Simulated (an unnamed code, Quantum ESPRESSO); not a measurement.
**NdSb (Fm-3m): what goes wrong in a phonon run**

Wanted: the program's answer to mistakes in the inputs for NdSb (Fm-3m).

Main program and level: Quantum ESPRESSO 7.5; DFT PBEsol, scalar-relativistic, plane waves, PseudoDojo norm-conserving, 4f in core pseudopotentials.

## 1. Set-up

The structure is cubic, space group Fm-3m (No. 225). The conventional cell has a = 6.276 Å, b = 6.276 Å, c = 6.276 Å, α = 90.00°, β = 90.00°, γ = 90.00°. Nearest to Nd lie 6 Sb at 3.14 Å. Sb has 6 Nd at 3.14 Å nearest. Farther neighbours are not listed.

## 2. Ground state

The response is built on this ground state, so it is converged far tighter than an energy would need. Occupations are smeared.

The input, scf.in:

```
&control
   calculation = 'scf'
   prefix = 'x'
   outdir = './tmp'
   pseudo_dir = './pseudo'
   tprnfor = .true.
   tstress = .true.
/
&system
   ibrav = 0
   nat = 2
   ntyp = 2
   ecutwfc = 72.0
   input_dft = 'pbesol'
   occupations = 'smearing'
   smearing = 'mv'
   degauss = 0.02
/
&electrons
   conv_thr = 1.0d-12
   mixing_beta = 0.7
   electron_maxstep = 100
/
ATOMIC_SPECIES
 Nd    144.2420  Nd.upf
 Sb    121.7600  Sb.upf
CELL_PARAMETERS angstrom
    -3.138231094    0.000000000    3.138231094
     0.000000000    3.138231094    3.138231094
    -3.138231094    3.138231094    0.000000000
ATOMIC_POSITIONS crystal
 Nd     0.000000000   0.000000000   0.000000000
 Sb     0.500000000   0.500000000   0.500000000
K_POINTS automatic
 8 8 8 0 0 0
```

Started as:

```
> OMP_NUM_THREADS=1 mpirun -n 4 pw.x -nk 4 -in scf.in > scf.out
```

What it wrote:

```text
[banners, grids, parts of the stress and lines that vanish by symmetry left out]
Program PWSCF v.7.5
     IMPORTANT: XC functional enforced from input :
     Exchange-correlation= PBESOL
                           (   1   4  10   8   0   0   0)
[...]
kinetic-energy cutoff     =      72.0000  Ry
     charge density cutoff     =     288.0000  Ry
     scf convergence threshold =      1.0E-12
[...]
Exchange-correlation= PBESOL
                           (   1   4  10   8   0   0   0)
[...]
48 Sym. Ops., with inversion, found
[...]
number of k points=    29  Marzari-Vanderbilt smearing, width (Ry)=  0.0200
[...]
End of self-consistent calculation
[...]
the Fermi energy is    10.6019 ev
!    total energy              =    -258.03215044 Ry
[...]
convergence has been achieved in  10 iterations
[...]
atom    1 type  1   force =    -0.00000000    0.00000000   -0.00000000
     atom    2 type  2   force =     0.00000000    0.00000000    0.00000000
     Total force =     0.000000     Total SCF correction =     0.000000
[...]
total   stress  (Ry/bohr**3)                   (kbar)     P=       -2.39
[...]
XML data file, charge density, pseudopotentials, collected wavefunctions

   JOB DONE.
```

The job ended after 12 s (4 MPI ranks of Arm Neoverse V2, shared host; 45 s of CPU time).

This step gave:

```yaml
volume_per_atom: 30.91 Å³
pressure: -0.2390 GPa
gap_on_the_k_mesh: 0 eV
```

The cell stands at -0.24 GPa, close enough for stiff modes, while soft ones can move.

## 3. Zone-centre response

At q = 0 one unit cell holds all displacements; symmetry groups them into irreducible representations that are solved one by one. With smeared occupations no response to a homogeneous field can be asked.

The input, ph.in:

```
phonons
&inputph
   prefix = 'x'
   outdir = './tmp'
   fildyn = 'g.dyn'
   tr2_ph = 1.0d-18
   alpha_mix(1) = 0.4
   nmix_ph = 8
/
0.000000000 0.000000000 0.000000000
```

Started as:

```
> OMP_NUM_THREADS=1 mpirun -n 4 ph.x -nk 4 -in ph.in > ph.out
```

What it wrote:

```text
[banners, grids, parts of the stress and lines that vanish by symmetry left out]
[banner, memory and clock lines left out]
Program PHONON v.7.5

     ./tmp/x.save/

     IMPORTANT: XC functional enforced from input :
     Exchange-correlation= PBESOL
                           (   1   4  10   8   0   0   0)
     Any further DFT definition will be discarded
     Please, verify this is what you really want

     G-vector sticks info

     Reading collected, re-writing distributed wavefunctions in ./tmp/

     Number and degeneracy of irreps per q-point
       N         xq(1)         xq(2)         xq(3)   N irreps
       1   0.000000000   0.000000000   0.000000000       2
        3   3

     Calculation of q =    0.0000000   0.0000000   0.0000000

     phonons

     bravais-lattice index     =            0
     lattice parameter (alat)  =       8.3868  a.u.
     unit-cell volume          =     417.1395 (a.u.)^3
     number of atoms/cell      =            2
     number of atomic types    =            2
     kinetic-energy cut-off    =      72.0000  Ry
     charge density cut-off    =     288.0000  Ry
     convergence threshold     =      1.0E-18
     beta                      =       0.4000
     number of iterations used =            8
     Exchange-correlation= PBESOL
                           (   1   4  10   8   0   0   0)

     celldm(1)=    8.38685  celldm(2)=    0.00000  celldm(3)=    0.00000
     celldm(4)=    0.00000  celldm(5)=    0.00000  celldm(6)=    0.00000

     crystal axes: (cart. coord. in units of alat)
               a(1) = ( -0.7071  0.0000  0.7071 )
               a(2) = (  0.0000  0.7071  0.7071 )
               a(3) = ( -0.7071  0.7071  0.0000 )

     reciprocal axes: (cart. coord. in units 2 pi/alat)
               b(1) = ( -0.7071 -0.7071  0.7071 )
               b(2) = (  0.7071  0.7071  0.7071 )
               b(3) = ( -0.7071  0.7071 -0.7071 )

     Atoms inside the unit cell:

     Cartesian axes

     site n.  atom      mass           positions (alat units)
        1  Nd    144.2420   tau(    1) = (    0.00000    0.00000    0.00000  )
        2  Sb    121.7600   tau(    2) = (   -0.70711    0.70711    0.70711  )

     Computing dynamical matrix for
                    q = (   0.0000000   0.0000000   0.0000000 )

     49 Sym.Ops. (with q -> -q+G )

     G cutoff =  513.1334  (  34333 G-vectors)     FFT grid: ( 45, 45, 45)

     number of k points=    29  Marzari-Vanderbilt smearing, width (Ry)=  0.0200
                       cart. coord. in units 2pi/alat
        k(    1) = (   0.0000000   0.0000000   0.0000000), wk =   0.0039062
        k(    2) = (  -0.0883883   0.0883883  -0.0883883), wk =   0.0312500
        k(    3) = (  -0.1767767   0.1767767  -0.1767767), wk =   0.0312500
        [... further k-points left out ...]

     PseudoPot. # 1 for Nd read from file:
     ./pseudo/Nd.upf
     Pseudo is Norm-conserving + core correction, Zval = 11.0
     Using radial grid of 1764 points,  7 beta functions with:
                l(1) =   0
                l(2) =   0
                l(3) =   1
                l(4) =   1
                l(5) =   2
                l(6) =   2
                l(7) =   3

     PseudoPot. # 2 for Sb read from file:
     ./pseudo/Sb.upf
     Pseudo is Norm-conserving + core correction, Zval = 15.0
     Using radial grid of 1434 points,  6 beta functions with:
                l(1) =   0
                l(2) =   0
                l(3) =   1
                l(4) =   1
                l(5) =   2
                l(6) =   2

     Mode symmetry, O_h (m-3m)  point group:

     Atomic displacements:
     There are    2 irreducible representations

     Representation     1      3 modes -  To be done

     Representation     2      3 modes -  To be done

     Alpha used in Ewald sum =   2.8000

     Representation #   1 modes #   1   2   3

     Self-consistent Calculation
      thresh= 1.000E-02 alpha_mix =  0.400 |ddv_scf|^2 =  2.707E-06
      thresh= 1.645E-04 alpha_mix =  0.400 |ddv_scf|^2 =  2.530E-08
      thresh= 1.591E-05 alpha_mix =  0.400 |ddv_scf|^2 =  1.755E-09
      thresh= 4.189E-06 alpha_mix =  0.400 |ddv_scf|^2 =  1.790E-10
      thresh= 1.338E-06 alpha_mix =  0.400 |ddv_scf|^2 =  1.587E-12
      thresh= 1.260E-07 alpha_mix =  0.400 |ddv_scf|^2 =  1.215E-13
      thresh= 3.486E-08 alpha_mix =  0.400 |ddv_scf|^2 =  1.354E-14
      thresh= 1.164E-08 alpha_mix =  0.400 |ddv_scf|^2 =  7.989E-17
      thresh= 8.938E-10 alpha_mix =  0.400 |ddv_scf|^2 =  2.530E-18
      thresh= 1.590E-10 alpha_mix =  0.400 |ddv_scf|^2 =  1.651E-19

     End of self-consistent calculation

     Convergence has been achieved

     Representation #   2 modes #   4   5   6

     Self-consistent Calculation
      thresh= 1.000E-02 alpha_mix =  0.400 |ddv_scf|^2 =  3.709E-07
      thresh= 6.090E-05 alpha_mix =  0.400 |ddv_scf|^2 =  1.846E-08
      thresh= 1.359E-05 alpha_mix =  0.400 |ddv_scf|^2 =  7.832E-10
      thresh= 2.799E-06 alpha_mix =  0.400 |ddv_scf|^2 =  6.501E-11
      thresh= 8.063E-07 alpha_mix =  0.400 |ddv_scf|^2 =  1.010E-12
      thresh= 1.005E-07 alpha_mix =  0.400 |ddv_scf|^2 =  1.218E-14
      thresh= 1.103E-08 alpha_mix =  0.400 |ddv_scf|^2 =  1.556E-15
      thresh= 3.944E-09 alpha_mix =  0.400 |ddv_scf|^2 =  3.756E-17
      thresh= 6.128E-10 alpha_mix =  0.400 |ddv_scf|^2 =  3.080E-19

     End of self-consistent calculation

     Convergence has been achieved

     Number of q in the star =    1
     List of q in the star:
          1   0.000000000   0.000000000   0.000000000

     Diagonalizing the dynamical matrix

     q = (    0.000000000   0.000000000   0.000000000 )

 **************************************************************************
     freq (    1) =      -0.063104 [THz] =      -2.104920 [cm-1]
     freq (    2) =      -0.063104 [THz] =      -2.104920 [cm-1]
     freq (    3) =      -0.063104 [THz] =      -2.104920 [cm-1]
     freq (    4) =       4.351299 [THz] =     145.143715 [cm-1]
     freq (    5) =       4.351299 [THz] =     145.143715 [cm-1]
     freq (    6) =       4.351299 [THz] =     145.143715 [cm-1]
 **************************************************************************

     Mode symmetry, O_h (m-3m)  point group:

     freq (   1-   3) =         -2.1  [cm-1]   --> T_1u G_15  G_4- I
     freq (   4-   6) =        145.1  [cm-1]   --> T_1u G_15  G_4- I
```

Run time: 2.8 min. Hardware: 4 MPI ranks.

Read from the output:

```yaml
largest_acoustic_frequency_at_the_zone_centre_before_the_sum_rule: -2.1 cm⁻¹
highest_optical_zone_centre_mode_no_lo_to_term: 145.1 cm⁻¹
lowest_optical_zone_centre_mode: 145.1 cm⁻¹
```

Optical modes; normalised displacements of the dynamical-matrix file. Modes at Γ, with each element's share of the kinetic energy:

```tsv
mode	frequency (cm⁻¹)	symmetry	Nd %	Sb %
1	145.1	T1u	46	54
2	145.1	T1u	46	54
3	145.1	T1u	46	54
```

Displacements in mode 1 (145.1 cm⁻¹), the largest set to 1:
```
Nd1 -0.84 -0.27  0.00
Sb2  1.00  0.32  0.00
```

The acoustic modes at Γ come out as far as 2.1 cm⁻¹ from zero, where they should vanish, a small numerical error.

## 4. Self-consistent run for the response: Gamma-only wave functions

A fault is put into the input on purpose.

scf.in: that of step 2 with these lines changed.

```diff
@@ -19,5 +19,5 @@
 &electrons
-   conv_thr = 1.0d-12
+   conv_thr = 1.0d-10
    mixing_beta = 0.7
-   electron_maxstep = 100
+   electron_maxstep = 60
 /
@@ -33,3 +33,2 @@
  Sb     0.500000000   0.500000000   0.500000000
-K_POINTS automatic
- 8 8 8 0 0 0
+K_POINTS gamma
```

Started as:

```
> OMP_NUM_THREADS=1 mpirun -n 4 pw.x -nk 1 -in scf.in > scf.out
```

What it wrote:

```text
[banners, grids, parts of the stress and lines that vanish by symmetry left out]
[banner, memory and clock lines left out]
Program PWSCF v.7.5

[...]
Exchange-correlation= PBESOL
                           (   1   4  10   8   0   0   0)
[...]
kinetic-energy cutoff     =      72.0000  Ry
     charge density cutoff     =     288.0000  Ry
     scf convergence threshold =      1.0E-10
[...]
Exchange-correlation= PBESOL
                           (   1   4  10   8   0   0   0)
[...]
48 Sym. Ops., with inversion, found
[...]
number of k points=     1  Marzari-Vanderbilt smearing, width (Ry)=  0.0200
[...]
End of self-consistent calculation
[...]
the Fermi energy is    11.7141 ev
!    total energy              =    -256.98686659 Ry
[...]
convergence has been achieved in  28 iterations
[...]
atom    1 type  1   force =    -0.00000000    0.00000000   -0.00000000
     atom    2 type  2   force =     0.00000000   -0.00000000    0.00000000
     Total force =     0.000000     Total SCF correction =     0.000016
[...]
total   stress  (Ry/bohr**3)                   (kbar)     P=      293.15
[...]
XML data file, charge density, pseudopotentials, collected wavefunctions
```

It took 1.4 s on 4 MPI ranks; 5.2 s of CPU time.

The run ended normally, but on settings that are not sound.

The fault: Gamma-only wave functions; the pressure is 29.31 GPa against -0.2390 GPa in the sound run.

ph.x needs complex wavefunctions on a k mesh.

## 5. What came out

```json
{
 "Gamma-only wave functions (pw.x)": "ran to the end; the pressure is 29.31 GPa against -0.2390 GPa in the sound run"
}
```

What this shows: It runs on without an error for Gamma-only wave functions; there the results, not the exit status, have to be read.

[Host names and launcher messages were left out of these logs when they were recorded.]

[Logs are printed without paths, hosts, clocks, repeated set-up lines and the standing remarks that a program may print on its own settings, such as how far it seeks lower states.]

[Hosts, paths, dates, database ids (printed as entryN), source tags and the programs' standing remarks are cut or masked in the printed files.]
